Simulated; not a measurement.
# From PBE to G0W0: HfS2 (layers cut from the bulk crystal), part 2 of 2

Wanted: the gap of HfS2 (layers cut from the bulk crystal) with a many-body correction, and the time that it takes.

PBE, then G0W0 on it, plane waves, PAW. Known limits of the many-body steps: finite bands, screening cutoff and k mesh; no spin-orbit coupling in G0W0; screening cutoff under 40 eV in some runs.

So far. Step 3 (Bands along the symmetry lines): Over mesh and path the gap is 1.103 eV, from k = Γ to k = (0.500, 0.000, 0.000). The least direct gap found is 1.913 eV, at k = (0.300, 0.000, 0.000).

## Step 4: One-shot GW

G0W0 replaces the xc potential by a self-energy built once from the orbitals of the start. Levels are corrected in the window of bands that the input names, at points of the mesh.

This step: G0W0 on PBE, plane waves, PAW; PAW set soft_1.

input.yaml

```yaml
crystal:
  lattice:
    - [3.6146916318, 0.0, 0.0]
    - [-1.8073458159, 3.13041478, 0.0]
    - [0.0, 0.0, 52.1]
  atoms:
    - { symbol: S, position: [0.3333333333, 0.6666666667, 0.3613038786] }
    - { symbol: Hf, position: [0.0, 0.0, 0.3892442734] }
    - { symbol: S, position: [0.6666666667, 0.3333333333, 0.4171351214] }
    - { symbol: S, position: [0.3333333333, 0.6666666667, 0.4721230365] }
    - { symbol: Hf, position: [0.0, 0.0, 0.5] }
    - { symbol: S, position: [0.6666666667, 0.3333333333, 0.5278769635] }
    - { symbol: S, position: [0.3333333333, 0.6666666667, 0.5828648786] }
    - { symbol: Hf, position: [0.0, 0.0, 0.6107557266] }
    - { symbol: S, position: [0.6666666667, 0.3333333333, 0.6386961214] }
  periodic: [true, true, false]
kpoints:
  mp_grid: { grid: [6, 6, 1] }
hamiltonian:
  xc: pbe
  pseudopotentials: { kind: paw, paw: { folder: soft_1 } }
scf:
  occupations: { method: fixed }
  convergence: { dr2_threshold: 1.0e-10 }
gw:
  n_empty_bands: 473
  ecut_chi: 50.0
  qp_bands: [v3, c3]
  qp_kpoints: band_edges
  screening: { model: contour_deformation }
```

Run with:

```
> dft run input.yaml --threads 4 --pin off --max-ram 17510MiB --backend cpu --events-out ev --progress --plain --runs-dir out
```

Numbers of over 12 decimals in the logs are rounded to 6 here.

The program printed:

```text
[...]
Crystal: 9 atoms, lattice volume = 589.537 Å³
Basis set: ecut = 420 eV, 11407 PW (Γ)
Bands: 69, of which v1, the nominal top of the filled ones, is band 57 counted from 1 (56 counted from 0)
Symmetry: 12 space group operations
[...]
k-points: 7 of 36
[...]
SCF iter   1: F=—  HF=-52595.586734 eV  |F-HF|=—  |Δ(HF+E_count)|=         —  Δρ=3.07e-2  dr2=8.86e0  ethr=3.10e-3  ⟨swp⟩=7.0  Hψ=2342  notcnv=0  defer=59
[...]
SCF iter  14: F=-52592.986583 eV  HF=-52592.986583 eV  |F-HF|=5.09e-11  |Δ(HF+E_count)|=  5.24e-10  Δρ=8.52e-8  dr2=3.94e-11  ethr=1.00e-12  ⟨swp⟩=26.7  Hψ=3558  notcnv=0
SCF 1 converged in 14 iterations: F = -52592.986583 eV  dr2 = 3.94e-11
[...]
G₀W₀ screening: q 1/7
[... further progress lines ...]
SCF converged after 14 iterations
Free energy (F): -52592.986583 eV
[...]
Internal energy: -52592.986583 eV  (E = F + TS)
E sigma→0 (E₀):  -52592.986583 eV
Fermi energy:    -6.311982 eV
[...]
--- Band table (eV; the first three rows and the last of 7) ---
  k-point 0: bands = [... 53 lower, -6.3600, -6.3600, -6.3120, -6.3120, -4.3221, -4.3221, -4.2937, -4.2937, ... 8 higher]
  k-point 1: bands = [... 53 lower, -6.9479, -6.8781, -6.7997, -6.4283, -4.4609, -4.4341, -4.4244, -3.5345, ... 8 higher]
  k-point 2: bands = [... 53 lower, -7.4009, -7.3169, -7.2805, -6.9499, -5.0063, -4.9526, -4.9112, -2.6388, ... 8 higher]
  k-point 6: bands = [... 53 lower, -8.1798, -8.1165, -8.1165, -7.9644, -3.6191, -3.5288, -3.4623, -2.9004, ... 8 higher]
--- G₀W₀: contour deformation, 7 samples at zero and on the imaginary axis and 1 off it, 36 q-points, 473 empty bands' worth ---
  eigenvalues of the whole cell's RPA ε∞ on this k-mesh (on a slab, of 1 + 4πα/V) = 1.2673, 4.6833, 4.6833; static W/v taken at q = 0 is 0.348039
  bands read: the sum over 530 bands ends inside a degenerate multiplet in 2 slots, whose members it reads at an even weight; the widest, k=0: bands 530 to 531 (counted from 1) at 1/2 each
  gw.qp_kpoints: band_edges: 4 of 7 stored k-points solved, in 1 pass; an edge of the gap read off the rows below is read off those points alone
    valence top: of the k-points left out ik 4 came nearest to being solved in a further pass, in band 57 (counted from 1, as in the quasiparticle table): it holds the edge there only if its correction is more favourable than any solved in that band by at least 0.569 eV; those differ by 0.086 eV
    conduction bottom: of the k-points left out ik 5 came nearest to being solved in a further pass, in band 58 (counted from 1, as in the quasiparticle table): it holds the edge there only if its correction is more favourable than any solved in that band by at least 0.874 eV; those differ by 0.148 eV
    ik  band        ε_KS         Σx   Σc(E_QP)       V_xc       Z   E_QP_lin       E_QP  E_QP is
     0    55     -6.3600   -18.6286     2.0720   -16.3385  0.7420    -6.5793    -6.5781  root
     0    56     -6.3120   -18.6680     2.0625   -16.4069  0.7447    -6.5114    -6.5106  root
     0    57     -6.3120   -18.6680     2.0625   -16.4069  0.7447    -6.5114    -6.5106  root
     0    58     -4.3221   -10.7325    -4.3533   -15.8535  0.7485    -3.5362    -3.5544  root
     0    59     -4.3221   -10.7325    -4.3533   -15.8535  0.7485    -3.5362    -3.5544  root
     0    60     -4.2937   -10.7707    -4.3476   -15.9090  0.7449    -3.4824    -3.5029  root
     1    55     -6.8781   -18.1884     2.0032   -15.9598  0.7406    -7.1048    -7.1036  root
     1    56     -6.7997   -17.9996     2.2917   -15.4215  0.7316    -7.0885    -7.0862  root
     1    57     -6.4283   -18.2393     2.1691   -15.8662  0.7385    -6.6333    -6.6323  root
     1    58     -4.4609   -10.4705    -4.1100   -15.2914  0.7502    -3.7347    -3.7500  root
     1    59     -4.4341   -10.4790    -4.1253   -15.3370  0.7464    -3.6843    -3.7014  root
     1    60     -4.4244   -10.4767    -4.1404   -15.3414  0.7472    -3.6835    -3.7001  root
     2    55     -7.3169   -18.4245     2.3510   -15.7787  0.7354    -7.6144    -7.6117  root
     2    56     -7.2805   -17.9961     2.4757   -15.2037  0.7228    -7.6007    -7.5972  root
     2    57     -6.9499   -18.2438     2.3518   -15.6429  0.7322    -7.2006    -7.1989  root
     2    58     -5.0063   -10.0791    -3.8420   -14.5630  0.7539    -4.3536    -4.3645  root
     2    59     -4.9526   -10.1659    -3.7900   -14.6247  0.7505    -4.2714    -4.2839  root
     2    60     -4.9112   -10.3081    -3.7721   -14.7418  0.7518    -4.2380    -4.2498  root
     3    55     -7.4095   -18.6125     2.5386   -15.7316  0.7305    -7.7553    -7.7518  root
     3    56     -7.3118   -18.6902     2.5131   -15.8619  0.7353    -7.6299    -7.6270  root
     3    57     -7.2454   -18.2258     2.4628   -15.4782  0.7293    -7.5326    -7.5302  root
     3    58     -5.2089   -10.2131    -3.6575   -14.4905  0.7541    -4.5793    -4.5890  root
     3    59     -5.1387   -10.3422    -3.6063   -14.6016  0.7503    -4.4742    -4.4857  root
     3    60     -5.1068   -10.3953    -3.6085   -14.6464  0.7522    -4.4536    -4.4643  root
```

Wall time 6 min (4 threads of Arm Neoverse V2, shared host); peak memory 4.7 GiB.

This step gave:

- bands summed: 530
- plane waves in the screening matrix: 469
- q-points in the mesh: 36
- G0W0 gap over the corrected points: 1.922 eV
- k of the valence top: 0, 0, 0
- k of the conduction bottom: 0, -0.5, 0
- starting gap on the mesh: 1.103 eV
- Z at the valence top: 0.7447
- Z at the conduction bottom: 0.7541
- least direct G0W0 gap over the corrected points: 2.834 eV

Over 4 of 7 irreducible mesh points the G0W0 gap is 1.922 eV, from k = Γ to k = (0.000, -0.500, 0.000). The PBE gap of this run on the mesh is 1.103 eV. The two states that bound the G0W0 gap lie that far apart at the start, so the correction of the gap is 1.922 − 1.103 = +0.819 eV.

Labels follow the order of the start: v1 is the top filled band, c1 the lowest empty one; levels that stay degenerate share a row, the window can cut a multiplet, doubted levels are not marked in this list, bands outside the window were not corrected, and the list may be a part of the corrected levels. The levels before and after the correction (eV, zero at the valence-band top of each column):

```
           conduction bottom  valence top
Kohn-Sham               1.10         0.00
     G0W0               1.92         0.00
```

```
                   level  occupation  energy (eV)
Kohn-Sham           Γ v3           2       -0.048
Kohn-Sham        Γ v2-v1           2        0.000
Kohn-Sham        Γ c1-c2           0        1.990
Kohn-Sham           Γ c3           0        2.018
Kohn-Sham  (0 -0.5 0) v3           2       -1.098
Kohn-Sham  (0 -0.5 0) v2           2       -1.000
Kohn-Sham  (0 -0.5 0) v1           2       -0.933
Kohn-Sham  (0 -0.5 0) c1           0        1.103
Kohn-Sham  (0 -0.5 0) c2           0        1.173
Kohn-Sham  (0 -0.5 0) c3           0        1.205
     G0W0           Γ v3           2       -0.068
     G0W0        Γ v2-v1           2        0.000
     G0W0        Γ c1-c2           0        2.956
     G0W0           Γ c3           0        3.008
     G0W0  (0 -0.5 0) v3           2       -1.241
     G0W0  (0 -0.5 0) v2           2       -1.116
     G0W0  (0 -0.5 0) v1           2       -1.020
     G0W0  (0 -0.5 0) c1           0        1.922
     G0W0  (0 -0.5 0) c2           0        2.025
     G0W0  (0 -0.5 0) c3           0        2.046
```

The parts of the quasiparticle energy for the two states that bound the G0W0 gap, in eV on the run's own scale (QP = start + Σx + Σc − Vxc, with Σc at the quasiparticle energy):

```
             edge                       k  band   start       Σx      Σc      Vxc      Z      QP
      valence top                       Γ    56  −6.312  −18.668   2.062  −16.407  0.745  −6.511
conduction bottom  (0.000, -0.500, 0.000)    58  −5.209  −10.213  −3.658  −14.491  0.754  −4.589
```

## Step 5: Spin-orbit coupling

This run has two-component orbitals with spin-orbit coupling.

This step: DFT, PBE with spin-orbit coupling, plane waves, PAW; PAW set soft_1.

input.yaml: that of step 4 with these lines changed.

```diff
@@ -18,13 +18,25 @@
   mp_grid: { grid: [6, 6, 1] }
+  band_path:
+    path:
+      - [0.0, 0.0, 0.0]
+      - [0.5, 0.0, 0.0]
+      - [0.3333333333, 0.3333333333, 0.0]
+      - [0.3, 0.0, 0.0]
+    npoints: 1
 hamiltonian:
   xc: pbe
-  pseudopotentials: { kind: paw, paw: { folder: soft_1 } }
+  pseudopotentials: { kind: paw_fr, paw: { folder: soft_1 } }
 scf:
-  occupations: { method: fixed }
-  convergence: { dr2_threshold: 1.0e-10 }
-gw:
-  n_empty_bands: 473
-  ecut_chi: 50.0
-  qp_bands: [v3, c3]
-  qp_kpoints: band_edges
-  screening: { model: contour_deformation }
+  occupations: { method: fermi_dirac, width: 0.02 }
+  n_extra_bands: 14
+magnetization:
+  noncollinear: true
+  spin_orbit: true
+output:
+  eigenvalues: true
+  forces: true
+  stress: true
+  write_density: true
+  write_potential: true
+  elf: true
+  volumetric_format: npy
```

The program printed:

```text
[...]
non-collinear run that drives no moment, with spin-orbit: no starting moment large enough to seed its density (crystal.atoms[].spin), no starting occupations that ask for one, no magnetisation constraint and no magnetic field, so the semilocal B_xc is pinned to zero
Crystal: 9 atoms, lattice volume = 589.537 Å³
Basis set: ecut = 420 eV, 11407 PW (Γ), exchange–correlation on 50×50×720 points (8 copies of the dense FFT grid, shifted against one another)
Bands: 128, of which v1, the nominal top of the filled ones, is band 114 counted from 1 (113 counted from 0)
Symmetry: 12 space group operations + 12 with time reversal
[...]
k-points: 7 of 36
Projection manifold: j_resolved (fully-relativistic pseudo-atomic orbitals)
[...]
SCF iter   1: F=—  HF=-52651.509989 eV  |F-HF|=—  |Δ(HF+E_count)|=         —  Δρ=3.07e-2  dr2=8.79e0  dr2_m=0.00e0 (ungated)  ethr=3.10e-3  |M|=0.00e0 ∫|m|=0.00e0 μB  |m|>n=0.0e0 m-floor=0.0e0 τ_xc=0.0e0  β_m=0.30  ⟨swp⟩=10.6  Hψ=3035  notcnv=0
[...]
spin=Noncollinear: Resta preconditioning applied to the charge; magnetization (m_x, m_y, m_z) channels mix plain (no charge-response kernel on spin).
SCF iter   2: F=—  HF=-52649.546595 eV  |F-HF|=—  |Δ(HF+E_count)|=    1.96e0  Δρ=1.78e-2  dr2=2.42e0  dr2_m=0.00e0 (ungated)  ethr=3.10e-3  |M|=0.00e0 ∫|m|=0.00e0 μB  |m|>n=0.0e0 m-floor=0.0e0 τ_xc=0.0e0  β_m=0.45  ⟨swp⟩=4.6  Hψ=984  notcnv=0  defer=44
[...]
site 5: m = (+0.0000, +0.0000, +0.0000) μB, |m| = 0.0000 μB  (R = 1.05 Å)
  site 6: m = (+0.0000, +0.0000, +0.0000) μB, |m| = 0.0000 μB  (R = 1.05 Å)
  site 7: m = (+0.0000, +0.0000, +0.0000) μB, |m| = 0.0000 μB  (R = 1.05 Å)
  site 8: m = (+0.0000, +0.0000, +0.0000) μB, |m| = 0.0000 μB  (R = 1.05 Å)
Free energy (F): -52648.951342 eV
[...]
Internal energy: -52648.951342 eV  (E = F + TS)
E sigma→0 (E₀):  -52648.951342 eV
Fermi energy:    -5.733604 eV
[...]
--- Forces (eV/Å), atoms counted from 1 ---
  atom   1  S      0.00000000     0.00000000    -0.07552568
  atom   2  Hf     0.00000000    -0.00000000    -0.07493728
  atom   3  S     -0.00000000    -0.00000000    -0.04824882
  atom   4  S      0.00000000     0.00000000     0.03326693
  atom   5  Hf     0.00000000    -0.00000000     0.00000000
  atom   6  S      0.00000000    -0.00000000    -0.03326693
  atom   7  S     -0.00000000     0.00000000     0.04824882
  atom   8  Hf    -0.00000000     0.00000000     0.07493728
  atom   9  S      0.00000000    -0.00000000     0.07552568
  max |Σ_I F_I| component: 1.39e-17 eV/Å
--- 2D stress c σ (N/m, compression-positive) ---
        3.777935       0.000000       0.000000
        0.000000       3.777935       0.000000
        0.000000       0.000000       0.000000
  P = ½ c Tr σ = 3.7779 N/m
--- Band table (eV; the first three rows and the last of 7) ---
  k-point 0: bands = [... 110 lower, -6.2928, -6.2928, -6.2432, -6.2432, -4.3339, -4.3339, -4.3128, -4.3128, ... 10 higher]
  k-point 1: bands = [... 110 lower, -6.7723, -6.7723, -6.4212, -6.4212, -4.4577, -4.4577, -4.4322, -4.4322, ... 10 higher]
  k-point 2: bands = [... 110 lower, -7.2375, -7.2375, -6.9311, -6.9311, -4.9999, -4.9999, -4.9465, -4.9465, ... 10 higher]
  k-point 6: bands = [... 110 lower, -8.1082, -8.1082, -7.9456, -7.9456, -3.6212, -3.6212, -3.5341, -3.5341, ... 10 higher]
[key lines of the parts left out:]
SCF converged after 11 iterations
Magnetization: |M| = 0.0000 μB,  M = (+0.0000, +0.0000, +0.0000) μB
```

It took 89 s on 4 threads; peak memory 4 GiB.

Numbers from this step:

```yaml
gap: 1.040 eV
valence_top_at: Γ
conduction_bottom_at: M
least_direct_gap: 1.907 eV
cell_height: 52.10 Å
thickness_between_outer_atoms: 14.45 Å
ionisation_potential_top_face: 6.243 eV
electron_affinity_top_face: 5.203 eV
```

Over mesh and listed points the gap is 1.040 eV, from k = Γ to k = (0.500, 0.000, 0.000). The least direct gap found is 1.907 eV, at k = (0.300, 0.000, 0.000). PBE+SOC against PBE: 1.040 − 1.103 = −0.063 eV, with the same mesh, set of files (read in its fully relativistic form for the spin-orbit run) and cutoff, and both edges at the same k points. The spin-orbit run sees mesh and listed points alone, so its gap is an upper bound: the coupling can move an edge off these points, and the change over the zone, its sign included where it is small, is not known.

## Step 6: Side by side

Each gap is the least one over the points named; times are wall times on shared hosts, not benchmarks. A G0W0 time includes the run's own self-consistent start. Runs with listed points see these and the mesh alone, so an edge that moves elsewhere is missed. Rows marked * are further runs, not shown as steps, whose inputs differ from the G0W0 step on the same start in the columns given; solver thresholds can differ too. Symmetry makes (0.500, 0.000, 0.000) and (0.000, -0.500, 0.000) one point.

```
    level   mesh       files, cutoff  bands summed, screening                          points  gap (eV)  valence top       conduction bottom  least direct gap (eV)     time
      PBE  6×6×1  soft_1 PAW, 420 eV                        -                   mesh and path     1.103            Γ   (0.500, 0.000, 0.000)                  1.913     13 s
  PBE+SOC  6×6×1  soft_1 PAW, 420 eV                        -          mesh and listed points     1.040            Γ   (0.500, 0.000, 0.000)                  1.907     89 s
G0W0@PBE*  6×6×1  soft_1 PAW, 420 eV               255, 28 eV  4 of 7 irreducible mesh points     1.912            Γ  (0.000, -0.500, 0.000)                  2.855  2.2 min
 G0W0@PBE  6×6×1  soft_1 PAW, 420 eV               530, 50 eV  4 of 7 irreducible mesh points     1.922            Γ  (0.000, -0.500, 0.000)                  2.834    6 min
```

## Step 7: Outcome

| Item | Value |
| --- | --- |
| PBE gap over mesh and path | 1.103 eV, from k = Γ to k = (0.500, 0.000, 0.000) |
| G0W0@PBE gap over 4 of 7 irreducible mesh points | 1.922 eV, from k = Γ to k = (0.000, -0.500, 0.000) |
| PBE+SOC gap over mesh and listed points | 1.040 eV |
| GW settings | 6×6×1 mesh, 473 empty bands, screening to 50 eV, PAW set soft_1 files |
| known limits | finite bands, screening cutoff and k mesh; no spin-orbit coupling in G0W0; screening cutoff under 40 eV in some runs |

In words: Over 4 of 7 irreducible mesh points the G0W0 gap is 1.922 eV, from k = Γ to k = (0.000, -0.500, 0.000). The PBE gap of this run on the mesh is 1.103 eV. The two states that bound the G0W0 gap lie that far apart at the start, so the correction of the gap is 1.922 − 1.103 = +0.819 eV. The valence state moves by −6.511 − (−6.312) = −0.199 eV and the conduction state by −4.589 − (−5.209) = +0.620 eV, on the run's own scale; with 255 bands the edge states move by +0.064 and +0.873 eV, so the split between the edges depends on the bands and cutoff. Both edges that PBE shows over mesh and path lie at k points where levels were corrected. Levels at other points were not corrected, so a lower G0W0 gap elsewhere in the zone is not ruled out. From 255 bands and 28 eV to 530 bands and 50 eV the gap moves by 1.922 − 1.912 = +0.010 eV; bands and screening cutoff rise together, so their parts are not told apart. Two runs can't test a law of convergence, so the limit is not known. PBE+SOC against PBE: 1.040 − 1.103 = −0.063 eV, with the same mesh, set of files (read in its fully relativistic form for the spin-orbit run) and cutoff, and both edges at the same k points. The spin-orbit run sees mesh and listed points alone, so its gap is an upper bound: the coupling can move an edge off these points, and the change over the zone, its sign included where it is small, is not known. What spin-orbit coupling does to the G0W0 levels was not computed, so no sum with the G0W0 gap is formed. The G0W0 runs are scalar-relativistic. No pair of G0W0 runs that differ in the mesh alone is shown (6×6×1 is a supercell whose nearest images lie 22 Å apart), so the error from the mesh is not known here. G0W0 is shown with one set of atomic data (soft_1 PAW), so the error from the files is not known here. A screening cutoff under 40 eV is crude: G0W0@PBE with 255 bands at 28 eV.

[Paths, hosts, dates, memory and timing lines, banners, echoed tables and standing remarks are left out of the program output.]

[Logs are printed without paths, hosts, clocks, repeated set-up lines and the standing remarks that a program may print on its own settings, such as how far it seeks lower states.]

[Runs of the session that timed out or met a known fault of the program may be left out.]

[Cells called generated may have been cut or substituted from an entry of the Crystallography Open Database or the Materials Project.]

[Hosts, paths, dates, database ids (printed as entryN), source tags and the programs' standing remarks are cut or masked in the printed files.]
